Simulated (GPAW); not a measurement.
# How CdI2 absorbs and reflects light

Aim: the dielectric function of CdI2, and the optical constants that follow from it. The cell comes from an older database entry, whose edges can differ from later determinations, mostly by under a per cent.

Calculated with GPAW 26.7.0; DFT, PBE, plane-wave PAW (GPAW data sets), scalar-relativistic, RPA, optical limit.

## (1) The starting structure

Symmetry: P-3m1, No. 164, trigonal system. The conventional cell has a = 4.244 Å, b = 4.244 Å, c = 6.859 Å, α = 90.00°, β = 90.00°, γ = 120.00°. Nearest to I lie 3 Cd at 2.99 Å. Cd has 6 I at 2.99 Å nearest. Farther neighbours and most contacts between anions are not listed.

As a file:

```
I Cd
1.0
     4.24400    0.00000    0.00000
    -2.12200    3.67541    0.00000
     0.00000    0.00000    6.85900
I Cd
2 1
Direct
  0.66667 0.33333 0.75080
  0.33333 0.66667 0.24920
  0.00000 0.00000 0.00000
```

## (2) Ground state

First the ground state: is it a metal or has it a gap?

This step: DFT, PBE, plane-wave PAW (GPAW data sets), scalar-relativistic, ground state (GPAW 26.7.0).

The input, gs.py:

```python
from ase import Atoms
from ase.dft.bandgap import bandgap
from gpaw import GPAW, PW, FermiDirac

atoms = Atoms(['I', 'I', 'Cd'],
              cell=[[4.244000000000, 0.000000000000, 0.000000000000],
                    [-2.122000000000, 3.675411813700, 0.000000000000],
                    [0.000000000000, 0.000000000000, 6.859000000000]],
              scaled_positions=[[0.666666666700, 0.333333333300, 0.750800000000],
                                [0.333333333300, 0.666666666700, 0.249200000000],
                                [0.000000000000, 0.000000000000, 0.000000000000]],
              pbc=[True, True, True])
atoms.calc = GPAW(mode=PW(500), xc='PBE', kpts={'size': (6, 6, 4), 'gamma': True},
                  occupations=FermiDirac(0.05), maxiter=150, txt='gs.txt')
print('energy (eV)', atoms.get_potential_energy())
print('Fermi level (eV)', atoms.calc.get_fermi_level())
print('valence electrons', atoms.calc.get_number_of_electrons())
print('gap (eV)', bandgap(atoms.calc, output=None)[0])
print('direct gap (eV)', bandgap(atoms.calc, direct=True, output=None)[0])
atoms.calc.write('gs.gpw')
```

The run is started by

```sh
$ OMP_NUM_THREADS=1 python gs.py
```

Numbers of over 12 decimals in the logs are rounded to 6 here.

Log:

```text
__  _  _
 | _ |_)|_||  |
 |__||  | ||/\| - 26.7.0

Versions:
  Python: 3.12.14
  ASE:    3.29.0
  Numpy:  2.5.5
  Scipy:  1.18.1
  Libxc:  7.0.0

Input parameters:
  mode=PW(ecut=500.0),
  kpts=MonkhorstPack(size=(6, 6, 4), gamma=True),
  maxiter=150,
  occupations=Occupations(name='fermi-dirac', width=0.05, fixmagmom=False),
  xc=XC(name='PBE')

Diagonalizing LCAO Hamiltonian
Converting LCAO to pw mode

             I

         I

       Cd

Atoms  # Å, Bohr magnetons
|   | symbol |         x |        y |        z |    initial magnetic moments |
| 0 |      I |  2.122000 | 1.225137 | 5.149737 | ( 0.0000,  0.0000,  0.0000) |
| 1 |      I | -0.000000 | 2.450275 | 1.709263 | ( 0.0000,  0.0000,  0.0000) |
| 2 |     Cd |  0.000000 | 0.000000 | 0.000000 | ( 0.0000,  0.0000,  0.0000) |

Unit cell  # Å
| periodic |         x |        y |        z |  lengths |     angles |
|      yes |  4.244000 | 0.000000 | 0.000000 | 4.244000 |  90.000000 |
|      yes | -2.122000 | 3.675412 | 0.000000 | 4.244000 |  90.000000 |
|      yes |  0.000000 | 0.000000 | 6.859000 | 6.859000 | 120.000000 |

Number of symmetries: 12
Symmetry operations  # r_c * U_cc + t_c -> r_c
|    | kind |            matrix            |
|  0 |  σ   |  1, 1, 0,  0,-1, 0,  0, 0, 1 |
|  1 |  S6  |  1, 1, 0, -1, 0, 0,  0, 0,-1 |
|  2 |  E   |  1, 0, 0,  0, 1, 0,  0, 0, 1 |
|  3 |  C2  |  1, 0, 0, -1,-1, 0,  0, 0,-1 |
|  4 |  C2  |  0, 1, 0,  1, 0, 0,  0, 0,-1 |
|  5 |  C3  |  0, 1, 0, -1,-1, 0,  0, 0, 1 |
|  6 |  S6  |  0,-1, 0,  1, 1, 0,  0, 0,-1 |
|  7 |  σ   |  0,-1, 0, -1, 0, 0,  0, 0, 1 |
|  8 |  σ   | -1, 0, 0,  1, 1, 0,  0, 0, 1 |
|  9 |  i   | -1, 0, 0,  0,-1, 0,  0, 0,-1 |
| 10 |  C3  | -1,-1, 0,  1, 0, 0,  0, 0, 1 |
| 11 |  C2  | -1,-1, 0,  0, 1, 0,  0, 0,-1 |

BZ-sampling:
  Number of BZ points: 144
  Number of IBZ points: 24

  Monkhorst-Pack size: [6, 6, 4]
  Monkhorst-Pack shift: [0.083333, 0.083333, 0.125]

K-points  # in reciprocal-cell coordinates
|     |                                coordinates |     weight |
|   0 | (  0.00000000,   0.00000000,   0.00000000) | 0.00694444 |
|   1 | (  0.00000000,   0.00000000,   0.25000000) | 0.01388889 |
|   2 | (  0.00000000,   0.00000000,   0.50000000) | 0.00694444 |
|   3 | (  0.16666667,   0.00000000,  -0.25000000) | 0.04166667 |
|   4 | (  0.16666667,   0.00000000,   0.00000000) | 0.04166667 |
|   5 | (  0.16666667,   0.00000000,   0.25000000) | 0.04166667 |
|   6 | (  0.16666667,   0.00000000,   0.50000000) | 0.04166667 |
|   7 | (  0.33333333,  -0.16666667,   0.00000000) | 0.04166667 |
|   8 | (  0.33333333,  -0.16666667,   0.25000000) | 0.08333333 |
|   9 | (  0.33333333,  -0.16666667,   0.50000000) | 0.04166667 |
| ... |                                            |            |
|  23 | (  0.50000000,   0.50000000,   0.50000000) | 0.02083333 |

Plane wave coefficients: 2738
Cutoff: 500.0 eV

Spin-components: 1 (collinear spins)
Bands:           17
Projectors:      16
Spin-degeneracy: 2
Datatype:        complex128

Parallelization:
  kpt:    1
  domain: 1
  band:   1

Density:
  Valence electrons: 26.0
  Components: 1
  Grid points: [24 24 36]
  Charge: 0.0  # |e|

Potential:
  Grid points: [24 24 36]

species:
  I:
    name:    Iodine
    id:
    Z:       53.0
    valence: 7
    core:    46
    charge:  0.0  # [|e|]
    compensation charges:
      type: gauss
      rc: 0.37  # [Å]
      lmax: 2
    cutoffs:
      filter: 2.06  # [Å]
      core: 2.90  # [Å]
    projectors
    | kind |    occ | energy [eV] | rcut [Å] |
    |   5s |  2.000 |     -17.382 |    1.164 |
    |   5p |  5.000 |      -7.088 |    1.164 |
    |    s |        |       9.829 |    1.164 |
    |    p |        |      20.123 |    1.164 |
    |    d |        |       0.000 |    1.164 |

    Using partial waves for I as LCAO basis

  Cd:
    name:    Cadmium
    id:
    Z:       48.0
    valence: 12
    core:    36
    charge:  0.0  # [|e|]
    compensation charges:
      type: gauss
      rc: 0.38  # [Å]
      lmax: 2
    cutoffs:
      filter: 2.12  # [Å]
      core: 2.62  # [Å]
    projectors
    | kind |    occ | energy [eV] | rcut [Å] |
    |   5s |  2.000 |      -5.655 |    1.191 |
    |   5p |  0.000 |      -1.186 |    1.228 |
    |   4d | 10.000 |     -11.739 |    1.164 |
    |    s |        |      21.556 |    1.191 |
    |    p |        |      26.026 |    1.228 |
    |    d |        |      15.473 |    1.164 |

    Using partial waves for Cd as LCAO basis

Reference energy: -539254.709669  # eV

eigensolver:
  PPCG
  Converge bands: occupied
  niter=2

density mixing:
  MSR1-Mixer
  Pratt-step length: 0.05
  Maximum mixing coefficient: 0.75
  Old densities: 10
  SVD Regularization: 0.005
  Good broyden scale: 1.0
  Trust region scale: 1.0
  Backstep threshold: 4.0
  History deletion threshold: 6.0
  Fourier metric: weight=20.0, sigma=0.015

occupation numbers:
  Fermi-Dirac:
    width: 0.0500  # eV

poisson solver:
  ecut: 4000.0  # eV

xc functional:
  name: PBE with 2 nearest neighbor stencil

convergence criteria:
- Maximum [total energy] change in last 3 cyles: 0.0005 eV / valence electron
- Maximum integral of absolute [dens]ity change: 0.0001 electrons / valence electron
- Maximum integral of absolute [eigenst]ate change: 4e-08 eV^2 / valence electron
maximum number of iterations: 150

SCF iterations
|iter     |      energy | eigst |  dens |
|iter:   1||   -5.962716 | -0.81 |       |
|iter:   2||   -5.883174 | -2.57 | -1.32 |
|iter:   3||   -5.640538 | -1.50 | -1.36 |
|iter:   4||   -5.638031 | -3.42 | -1.88 |
|iter:   5||   -5.638089c| -3.94 | -2.43 |
|iter:   6||   -5.638117c| -5.76 | -3.07 |
|iter:   7||   -5.638120c| -6.69 | -3.66 |
|iter:   8||   -5.638120c| -7.66c| -4.11c|

Converged in 8 steps
SCF loop duration: 13.269 s (1.659 s/step)
Energy contributions relative to reference atoms: (reference = -539254.709669)

Energy contributions:
  Kinetic:          24.749066
  Coulomb:         -22.006734
  Zero:              0.026627
  External:          0.000000
  Xc:               -8.407080
  Entropy:          -0.000000
  Spinorbit:         0.000000
  ----------------------------
  Free energy:      -5.638120
  Extrapolated:     -5.638120

dipole moment: (-6.938787, -12.018332, -22.428436)  # |e|*Ang

Fermi level: 4.261
Eigenvalues  # (at kpt = [0.000, 0.000, 0.000])
| band index |      eig [eV] | occ [0-2] |
|          0 |        -9.208 |     2.000 |
|        ... |               |           |
|          5 |        -4.433 |     2.000 |
|          6 |        -4.433 |     2.000 |
|          7 |        -0.840 |     2.000 |
|          8 |         2.578 |     2.000 |
|          9 |         2.578 |     2.000 |
|         10 |         2.745 |     2.000 |
|         11 |         2.745 |     2.000 |
|         12 |         2.758 |     2.000 |
|         13 |         5.396 |     0.000 |
|         14 |         7.359 |     0.000 |
|         15 |         9.255 |     0.000 |
|         16 |         9.255 |     0.000 |

Gap: 2.404 eV
Transition (v -> c):
  (s=0, k=2, n=12, [0.00, 0.00, 0.50]) -> (s=0, k=23, n=13, [0.50, 0.50, 0.50])
Direct/indirect transitions are different
Direct gap: 2.638 eV
Transition at: (s=0, k=0, n=12, [0.00, 0.00, 0.00])

--- standard output ---
energy (eV) -5.638120
Fermi level (eV) 4.261320
valence electrons 26.0
gap (eV) 2.404470
direct gap (eV) 2.637856
```

It took 15 s on 1 thread of Arm Neoverse V2, shared host; peak memory 0.18 GiB.

Read-outs, printed or worked out from the files:

| Quantity | Value |
| --- | --- |
| energy | -5.638 eV |
| Fermi energy | 4.261 eV |
| gap on the k-mesh | 2.404 eV |
| direct gap on the mesh | 2.638 eV |
| electrons | 26 |

There is a gap, 2.40 eV on this mesh (points off the mesh can give less), so no carriers' term is needed.

## (3) Bands for the response

The response needs many more empty bands than the density does.

This step: DFT, PBE, plane-wave PAW (GPAW data sets), scalar-relativistic, bands at fixed density (GPAW 26.7.0).

The input, nscf.py:

```python
from ase.dft.bandgap import bandgap
from gpaw import GPAW, FermiDirac

calc = GPAW('gs.gpw').fixed_density(kpts={'size': (9, 9, 5), 'gamma': True}, nbands=67, convergence={'bands': 61},
                                    occupations=FermiDirac(0.001), txt='nscf.txt')
print('gap (eV)', bandgap(calc, output=None)[0])
print('direct gap (eV)', bandgap(calc, direct=True, output=None)[0])
print('top band over the Fermi level (eV)', min(calc.get_eigenvalues(kpt=k)[60] for k in range(len(calc.get_ibz_k_points()))) - calc.get_fermi_level())
calc.write('full.gpw', mode='all')
```

The run is started by

```sh
$ OMP_NUM_THREADS=1 python nscf.py
```

Log:

```text
Diagonalizing LCAO Hamiltonian
Converting LCAO to pw mode
convergence criteria:
- Maximum integral of absolute [eigenst]ate change: 4e-08 eV^2 / valence electron
maximum number of iterations: 150

SCF iterations
|iter     |      energy | eigst |  dens |
|iter:   1||             | +3.76 |       |
|iter:   2||             | +2.47 |       |
|iter:   3||             | +1.37 |       |
|iter:   4||             | +0.17 |       |
|iter:   5||             | -0.69 |       |
|iter:   6||             | -1.46 |       |
|iter:   7||             | -2.05 |       |
|iter:   8||             | -2.68 |       |
|iter:   9||             | -3.24 |       |
|iter:  10||             | -3.83 |       |
|iter:  11||             | -4.35 |       |
|iter:  12||             | -4.89 |       |
|iter:  13||             | -5.39 |       |
|iter:  14||             | -5.89 |       |
|iter:  15||             | -6.23 |       |
|iter:  16||             | -6.63 |       |
|iter:  17||             | -6.93 |       |
|iter:  18||             | -7.21 |       |
|iter:  19||             | -7.49c|       |
SCF steps: 19
  __  _  _
 | _ |_)|_||  |
 |__||  | ||/\| - 26.7.0

Versions:
  Python: 3.12.14
  ASE:    3.29.0
  Numpy:  2.5.5
  Scipy:  1.18.1
  Libxc:  7.0.0

Input parameters:
  mode=PW(ecut=500.0),
  convergence={'bands': 61},
  gpts=array([24, 24, 36]),
  kpts=MonkhorstPack(size=(9, 9, 5), gamma=True),
  maxiter=150,
  nbands=67,
  occupations=Occupations(name='fermi-dirac', width=0.001, fixmagmom=False),
  parallel={},
  xc=XC(name='PBE')

--- standard output ---
gap (eV) 2.364864
direct gap (eV) 2.637856
top band over the Fermi level (eV) 28.380040
```

The job ended after 3.9 min (1 thread; peak memory 0.34 GiB).

This step gave:

| Item | Value |
| --- | --- |
| gap on the k-mesh | 2.365 eV |

## (4) Dielectric function, RPA

Local fields let the induced charge screen the field inside the cell, which as a rule lowers ε, most along directions where the density is uneven.

This step: DFT, PBE, plane-wave PAW (GPAW data sets), scalar-relativistic, RPA, optical limit (GPAW 26.7.0).

The input, df.py:

```python
from gpaw.response.df import DielectricFunction

df = DielectricFunction('full.gpw', frequencies={'type': 'nonlinear', 'domega0': 0.03, 'omega2': 8},
                        ecut=50,
                        eta=0.15,
                        nbands=61,
                        txt='df.txt')
for direction in ['x', 'z']:
    df.get_dielectric_function(xc='RPA', direction=direction, filename=f'df_{direction}.csv')
```

The run is started by

```sh
$ OMP_NUM_THREADS=1 python df.py
```

Log:

```text
Using integrator: PointIntegrator
NonLinearFrequencyDescriptor(from 0.000 to 45.181 eV, 452 points)
Nonperiodic BCs:  [False False False]
Using integrator: PointIntegrator
NonLinearFrequencyDescriptor(from 0.000 to 45.181 eV, 452 points)
Nonperiodic BCs:  [False False False]

Calculating chi0 body with:
    Ground state adapter containing:
    Number of spins: 1
    Number of kpoints: 405
    Number of irreducible kpoints: 50
    Number of completely occupied states: 13
    Number of partially occupied states: 13

    Linear response parametrization:
    q_c: [0.0, 0.0, 0.0]
    Number of frequency points: 452
    Planewave cutoff: 50.0
    Number of bands: 61
    Number of planewaves: 97
    Broadening (eta): 0.15

Integrating chi0 body.

Symmetries of q_c:
    Direct symmetries (Uq -> q): 12
    Indirect symmetries (TUq -> q): 0
In total 12 allowed symmetries.

50 groups of equivalent kpoints. 87.654321% reduction.

Integral kind: spectral function

Calculating chi0 optical extensions with:
    Ground state adapter containing:
    Number of spins: 1
    Number of kpoints: 405
    Number of irreducible kpoints: 50
    Number of completely occupied states: 13
    Number of partially occupied states: 13

    Linear response parametrization:
    Number of frequency points: 452
    Planewave cutoff: 50.0
    Number of bands: 61
    Number of planewaves: 97
    Broadening (eta): 0.15
Integrating chi0 head and wings.

Symmetries of q_c:
    Direct symmetries (Uq -> q): 12
    Indirect symmetries (TUq -> q): 0
In total 12 allowed symmetries.

50 groups of equivalent kpoints. 87.654321% reduction.

Integral kind: spectral function wings
```

It took 29 s on 1 thread; peak memory 0.45 GiB.

Numbers from this step:

```
electronic dielectric constant ε∞, mean over x, y and z (by symmetry where fewer were run) : 4.890
main peak of Im epsilon, first axis                                                        : 5.872 eV
```

(Part 1 of 2 ends here.)

[Machine, clock and banner lines and Python warnings are left out of the logs.]

[Logs are printed without paths, hosts, clocks, repeated set-up lines and the standing remarks that a program may print on its own settings, such as how far it seeks lower states.]

[Hosts, paths, dates, database ids (printed as entryN), source tags and the programs' standing remarks are cut or masked in the printed files.]
